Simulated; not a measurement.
# Mg2Ge: what the settings do to the optical spectrum

How far do the settings move the optical read-outs of Mg2Ge? The cell comes from an older database entry, whose edges can differ from later determinations, mostly by under a per cent.

Calculated with an electronic-structure code; DFT, PBE, plane-wave PAW, default files, scalar-relativistic, independent-particle optical response without local fields.

The database entry behind the starting cell differs from later determinations by our own check (0.1 to 0.3 % short, probably kX units), so it need not match the best structure at ambient conditions.

**1. Set-up**

It takes space group Fm-3m (No. 225, cubic). Conventional cell: a = 6.378 Å, b = 6.378 Å, c = 6.378 Å, α = 90.00°, β = 90.00°, γ = 90.00°. Ge has 8 Mg at 2.76 Å nearest. Mg has 4 Ge at 2.76 Å nearest. Farther neighbours are not listed.

**2. Spectrum**

The spectrum is a sum over vertical transitions between filled and empty bands at the fixed density, so many empty bands are needed.

File input.yaml:

```yaml
crystal:
  lattice:
    - [0.0, 3.189, 3.189]
    - [3.189, 0.0, 3.189]
    - [3.189, 3.189, 0.0]
  atoms:
    - { symbol: Ge, position: [0.0, 0.0, 0.0] }
    - { symbol: Mg, position: [0.75, 0.75, 0.75] }
    - { symbol: Mg, position: [0.25, 0.25, 0.25] }
kpoints:
  mp_grid: { grid: [8, 8, 8] }
scf:
  occupations: { method: fermi_dirac, width: 0.1 }
hamiltonian:
  xc: pbe
  pseudopotentials: { kind: paw }
output:
  optics:
    e_range: [0, 25]
    de: 0.05
    sigma: 0.2
    drude_damping: 0.1
    nscf_kmesh: { grid: [11, 11, 11] }
    bands: auto
```

Command:

```bash
> dft run input.yaml --threads 2 --pin off --max-ram 5120MiB --backend cpu --events-out ev --progress --plain --runs-dir out
```

Numbers of over 12 decimals in the logs are rounded to 6 here.

Log:

```text
[...]
Crystal: 3 atoms, lattice volume = 64.862 Å³
Basis set: ecut = 420 eV, 1243 PW (Γ)
Bands: 21, of which v1, the nominal top of the filled ones, is band 17 counted from 1 (16 counted from 0)
[...]
Space group: Fm-3m (ITA 225), of the structure as read, at distance tolerance 4.0e-5 Å
k-points: 29 of 512
[...]
preconditioner: auto → none  [insulator: Δε(μ)=0.325 eV  Ē_g=7.380 eV  σ=0.100 eV  W_gap=0.53  n_scr=14 (ndim 8)  ℏωp=13.0 eV  f_vac=0.038  D(μ)=0.20/eV (n_scr^D=0)  ε∞_Penn≈4.1]
[...]
SCF 1 converged in 8 iterations: F = -8143.409628 eV  dr2 = 7.35e-13
[...]
SCF converged after 8 iterations
Free energy (F): -8143.409628 eV
[...]
Fermi energy:    7.060914 eV
[...]
(head of the table of spectra)
# eps_inf(xx yy zz) = 17.610288 17.610288 17.610288
# eps_inf_bands = all
# eps_inf_summed_bands(xx yy zz) = 17.586799 17.586799 17.586799
# eps_inf_completed(xx yy zz) = 17.610288 17.610288 17.610288
# k_sum = mesh_cells
# eps2_relative_error = 0.0010
# eps_inf_relative_error = 0.0037
# smearing_carriers = left_out (output.optics.smearing_carriers)
# f_sum_n_eff(xx yy zz) = 15.594752 15.594752 15.594752 of n_electrons = 34.000000
# f_sum_n_eff_momentum_only(xx yy zz) = 9.468270 9.468270 9.468270
# n_bands = 80
# n_bands_set_by = photon_energy
# valid_up_to_ev = 47.496821
# evaluated_top_ev = 129.950000
# all_electron_strengths = true
# band_completion = completed
# lanczos_steps = 5
# wanted_up_to_ev = 35.035173
# change_inside_cells = 0.0001 (estimated)
```

Elapsed: 20 s, on 2 threads of Intel Xeon 6975P-C (Granite Rapids), shared host; peak memory 0.94 GiB; 38 s of CPU time.

This step gave:

```
electronic dielectric constant ε∞, mean over x, y and z (by symmetry where fewer were run)                                                          : 17.61
absorption onset, first axis (α over 10⁴ cm⁻¹, or the direct gap if that lies higher)                                                               : 1.213 eV
main peak of Im epsilon, first axis                                                                                                                 : 2.705 eV
centre of weight of the strongest loss peak in the window                                                                                           : 12.71 eV
photocurrent from vertical transitions in a film 500 nm thick on a perfect mirror (two passes), AM1.5G, no front reflection, all carriers collected : 40.17 mA/cm²
least direct gap on the mesh                                                                                                                        : 1.061 eV
bands summed                                                                                                                                        : 80
spectra valid up to                                                                                                                                 : 47.50 eV
program's estimate of the k-sum error in Im epsilon                                                                                                 : 0.1 %
electrons in the f-sum                                                                                                                              : 15.59
```

Im ε, any direction against photon energy; read off at these points:

photon energy (eV), Im ε, any direction and a bar:
```
     0.50        0.0 
     1.00        0.2 
     1.50        1.9 #
     2.00       17.0 #########
     2.50       43.9 #######################
     2.70       56.5 ##############################
     3.00       33.8 ##################
     3.50       20.4 ###########
     4.00       11.1 ######
     4.50        6.8 ####
     5.00        5.1 ###
     5.50        3.1 ##
     6.00        2.3 #
     6.50        1.6 #
     7.00        1.1 #
     7.50        0.8 
     8.00        0.6 
     8.50        0.4 
     9.00        0.3 
     9.50        0.3 
    10.00        0.2 
    10.50        0.2 
    11.00        0.2 
    11.50        0.2 
    12.00        0.1 
    12.50        0.1 
    13.00        0.1 
    13.50        0.1 
    14.00        0.2 
    14.50        0.1 
    15.00        0.1 
    15.50        0.1 
    16.00        0.1 
    16.50        0.1 
    17.00        0.1 
    17.50        0.1 
    18.00        0.1 
    18.50        0.1 
    19.00        0.1 
    19.50        0.1 
    20.00        0.0 
    20.50        0.0 
    21.00        0.0 
    21.50        0.0 
    22.00        0.0 
    22.50        0.0 
    23.00        0.0 
    23.50        0.0 
    24.00        0.0 
    24.50        0.0 
    25.00        0.0
```

The Im ε, any direction has its highest peak at 2.7 eV. 

**3. Functional LDA**

The cell stays as it is, so only the potential changes with the functional.

This step: DFT, LDA, plane-wave PAW, default files, scalar-relativistic, independent-particle optical response without local fields.

input.yaml: that of step 2 with these lines changed.

```diff
@@ -14,3 +14,3 @@
 hamiltonian:
-  xc: pbe
+  xc: lda
   pseudopotentials: { kind: paw }
```

Log:

```text
[...]
Crystal: 3 atoms, lattice volume = 64.862 Å³
Basis set: ecut = 420 eV, 1243 PW (Γ)
Bands: 21, of which v1, the nominal top of the filled ones, is band 17 counted from 1 (16 counted from 0)
[...]
k-points: 29 of 512
[...]
SCF 1 converged in 8 iterations: F = -8019.841448 eV  dr2 = 3.29e-12
[...]
SCF converged after 8 iterations
Free energy (F): -8019.841448 eV
[...]
Fermi energy:    6.821360 eV
[...]
(head of the table of spectra)
# eps_inf(xx yy zz) = 18.536985 18.536985 18.536985
# eps_inf_bands = all
# eps_inf_summed_bands(xx yy zz) = 18.513581 18.513581 18.513581
# eps_inf_completed(xx yy zz) = 18.536985 18.536985 18.536985
# k_sum = mesh_cells
# eps2_relative_error = 0.0012
# eps_inf_relative_error = 0.0037
# smearing_carriers = left_out (output.optics.smearing_carriers)
# f_sum_n_eff(xx yy zz) = 15.701316 15.701316 15.701316 of n_electrons = 34.000000
# f_sum_n_eff_momentum_only(xx yy zz) = 9.504031 9.504031 9.504031
# n_bands = 80
# n_bands_set_by = photon_energy
# valid_up_to_ev = 47.392108
# evaluated_top_ev = 129.100000
# all_electron_strengths = true
# band_completion = completed
# lanczos_steps = 5
# wanted_up_to_ev = 35.035173
# change_inside_cells = 0.0001 (estimated)
```

Wall time 19 s (2 threads); peak memory 0.94 GiB.

Read-outs, printed or worked out from the files:

| Property | Result |
| --- | --- |
| electronic dielectric constant ε∞, mean over x, y and z (by symmetry where fewer were run) | 18.54 |
| absorption onset, first axis (α over 10⁴ cm⁻¹, or the direct gap if that lies higher) | 1.079 eV |
| main peak of Im epsilon, first axis | 2.649 eV |
| centre of weight of the strongest loss peak in the window | 12.66 eV |
| photocurrent from vertical transitions in a film 500 nm thick on a perfect mirror (two passes), AM1.5G, no front reflection, all carriers collected | 45.88 mA/cm² |
| least direct gap on the mesh | 0.9125 eV |
| spectra valid up to | 47.39 eV |
| program's estimate of the k-sum error in Im epsilon | 0.12 % |
| electrons in the f-sum | 15.70 |

The Im ε has structure finer than the step of the table below, so its rows give means over 1 eV, whole bins alone (the curve runs from 0 to 25 eV). Peaks (eV: height): base run 2.7: 56.5; functional LDA 2.6: 57.5.

The runs together. The Im ε by photon energy; means over each step:

```
photon energy (eV)  base run  functional LDA
                 1     0.478           0.884
                 2      17.4            20.7
                 3      36.2            34.9
                 4      12.0            11.5
                 5      5.02            4.89
                 6      2.29            2.22
                 7      1.13            1.10
                 8     0.619           0.597
                 9     0.342           0.329
                10     0.231           0.224
                11     0.183           0.181
                12     0.149           0.148
                13     0.130           0.128
                14     0.168           0.173
                15     0.123           0.125
                16    0.0916          0.0930
                17    0.0732          0.0738
                18    0.0666          0.0691
                19    0.0623          0.0634
                20    0.0486          0.0476
                21    0.0295          0.0297
                22    0.0234          0.0237
                23    0.0162          0.0163
                24    0.0154          0.0155
```

ε∞ goes from 17.6 to 18.5, the least direct gap goes from 1.06 to 0.912 eV, the onset goes from 1.21 to 1.08 eV and the main peak goes from 2.70 to 2.65 eV, at about the same cost.

**4. A changed input**

In this try the input is made faulty on purpose, to show what that does.

This step: DFT, PBE, plane-wave PAW, default files, scalar-relativistic, independent-particle optical response without local fields.

input.yaml: that of step 3 with these lines changed.

```diff
@@ -13,4 +13,5 @@
   occupations: { method: fermi_dirac, width: 0.1 }
+  max_iter: 60
 hamiltonian:
-  xc: lda
+  xc: pbe
   pseudopotentials: { kind: paw }
@@ -19,4 +20,4 @@
     e_range: [0, 25]
-    de: 0.05
-    sigma: 0.2
+    de: 1.0
+    sigma: 0.05
     drude_damping: 0.1
```

Log:

```text
[...]
Crystal: 3 atoms, lattice volume = 64.862 Å³
Basis set: ecut = 420 eV, 1243 PW (Γ)
Bands: 21, of which v1, the nominal top of the filled ones, is band 17 counted from 1 (16 counted from 0)
Symmetry: 48 space group operations
[...]
k-points: 29 of 512
[...]
SCF iter   1: F=—  HF=-8143.420597 eV  |F-HF|=—  |Δ(HF+E_count)|=         —  Δρ=4.79e-3  dr2=3.91e-2  ethr=1.77e-3  ⟨swp⟩=5.5  Hψ=2659  notcnv=0
[...]
SCF iter   8: F=-8143.409628 eV  HF=-8143.409628 eV  |F-HF|=1.82e-12  |Δ(HF+E_count)|=  1.73e-11  Δρ=5.23e-8  dr2=7.35e-13  ethr=1.00e-12  ⟨swp⟩=3.0  Hψ=1615  notcnv=0
SCF 1 converged in 8 iterations: F = -8143.409628 eV  dr2 = 7.35e-13
[...]
NSCF: frozen V_eff on 56 k-points
[...]
output.optics: what the bands over the 79 summed would add to eps1, eps2 and the energy-loss function is held between a lower and an upper bound (5 Lanczos steps). eps1, eps2 and their loss function (loss_summed_bands) are given on every row as the summed bands alone make them. Along an axis, on a row where the two bounds hold the loss function to about 1 % of the greater of itself and 0.5 % of |1/eps|, its cell (loss_completed) is given, with the completed eps1 and eps2 that it is formed of (a cell that is left empty reads nan in the table and null in the record). The two bounds hold it so along every axis on all 26 rows up to 25.000 eV. [rest of the remark cut]
SCF converged after 8 iterations
Free energy (F): -8143.409628 eV
[...]
Internal energy: -8143.403657 eV  (E = F + TS)
E sigma→0 (E₀):  -8143.406642 eV
Entropy (-TS):   -0.005972 eV (-1.991 meV/atom)
Fermi energy:    7.060914 eV
[...]
--- Band table (eV; the first three rows and the last of 29) ---
  k-point 0: bands = [... 13 lower, -2.8336, 6.9217, 6.9217, 6.9217, 7.9830, 9.7567, 9.7567, 9.7567]
  k-point 1: bands = [... 13 lower, -2.7034, 5.5807, 6.7652, 6.7652, 8.5867, 10.0329, 10.0329, 10.2291]
  k-point 2: bands = [... 13 lower, -2.3391, 3.9242, 6.4786, 6.4786, 8.3442, 10.1892, 10.1892, 11.7154]
  k-point 28: bands = [... 13 lower, -1.1010, 3.2492, 3.2492, 4.2226, 9.7022, 10.6671, 10.7170, 10.7170]
```

The job ended after 21 s (2 threads; peak memory 0.92 GiB).

In the SCF lines HF is the Harris–Foulkes energy and dr2 the Hartree energy of the density residual, in eV; the loop may stop once dr2 is under the threshold and the program's other checks hold. Hψ counts applications of the Hamiltonian.

The run finished. A setting was moved off its sound value on purpose, so it serves as a test and not as the result.

The fault put into the input: rows far coarser than the lines (output.optics.de = 1.0 and output.optics.sigma = 0.05).

The base run's input doesn't have this fault.

**5. Strain, x +3.0 %**

Deforming the cell changes overlaps and with them gaps and oscillator strengths.

input.yaml: that of step 4 with these lines changed.

```diff
@@ -3,4 +3,4 @@
     - [0.0, 3.189, 3.189]
-    - [3.189, 0.0, 3.189]
-    - [3.189, 3.189, 0.0]
+    - [3.28467, 0.0, 3.189]
+    - [3.28467, 3.189, 0.0]
   atoms:
@@ -13,3 +13,2 @@
   occupations: { method: fermi_dirac, width: 0.1 }
-  max_iter: 60
 hamiltonian:
@@ -20,4 +19,4 @@
     e_range: [0, 25]
-    de: 1.0
-    sigma: 0.05
+    de: 0.05
+    sigma: 0.2
     drude_damping: 0.1
```

Log:

```text
[...]
Crystal: 3 atoms, lattice volume = 66.808 Å³
Basis set: ecut = 420 eV, 1299 PW (Γ)
Bands: 21, of which v1, the nominal top of the filled ones, is band 17 counted from 1 (16 counted from 0)
[...]
k-points: 59 of 512
[...]
SCF 1 converged in 11 iterations: F = -8143.402668 eV  dr2 = 4.05e-12
[...]
SCF converged after 11 iterations
Free energy (F): -8143.402668 eV
[...]
Fermi energy:    6.789260 eV
[...]
(head of the table of spectra)
# eps_inf(xx yy zz) = 19.158302 18.278120 18.278120
# eps_inf_bands = all
# eps_inf_summed_bands(xx yy zz) = 19.135284 18.255152 18.255152
# eps_inf_completed(xx yy zz) = 19.158302 18.278120 18.278120
# k_sum = mesh_cells
# eps2_relative_error = 0.0013
# eps_inf_relative_error = 0.0037
# smearing_carriers = left_out (output.optics.smearing_carriers)
# f_sum_n_eff(xx yy zz) = 15.530594 15.547077 15.547077 of n_electrons = 34.000000
# f_sum_n_eff_momentum_only(xx yy zz) = 9.482644 9.475182 9.475182
# n_bands = 81
# n_bands_set_by = photon_energy
# valid_up_to_ev = 46.799497
# evaluated_top_ev = 130.650000
# all_electron_strengths = true
# band_completion = completed
# lanczos_steps = 5
# wanted_up_to_ev = 34.536692
# change_inside_cells = 0.0002 (estimated)
```

The job ended after 58 s (2 threads; peak memory 1.4 GiB).

This step gave:

```
electronic dielectric constant ε∞, mean over x, y and z (by symmetry where fewer were run)                                                          : 18.57
absorption onset, first axis (α over 10⁴ cm⁻¹, or the direct gap if that lies higher)                                                               : 1.124 eV
main peak of Im epsilon, first axis                                                                                                                 : 2.577 eV
centre of weight of the strongest loss peak in the window                                                                                           : 12.46 eV
photocurrent from vertical transitions in a film 500 nm thick on a perfect mirror (two passes), AM1.5G, no front reflection, all carriers collected : 46.45 mA/cm²
least direct gap on the mesh                                                                                                                        : 0.8417 eV
bands summed                                                                                                                                        : 81
spectra valid up to                                                                                                                                 : 46.80 eV
program's estimate of the k-sum error in Im epsilon                                                                                                 : 0.13 %
electrons in the f-sum                                                                                                                              : 15.53
```

The atoms keep their fractional positions in the strained cell; they aren't relaxed. The gap is nearly closed at this step, so fixed occupations are doubtful.

ε∞ goes from 17.6 to 18.6, the least direct gap goes from 1.06 to 0.842 eV, the onset goes from 1.21 to 1.12 eV and the main peak goes from 2.70 to 2.58 eV, at 2.9 times the base run's time.

[end of part 1 of 2]

[Logs are printed without paths, hosts, clocks, repeated set-up lines and the standing remarks that a program may print on its own settings, such as how far it seeks lower states.]

[Hosts, paths, dates, database ids (printed as entryN), source tags and the programs' standing remarks are cut or masked in the printed files.]
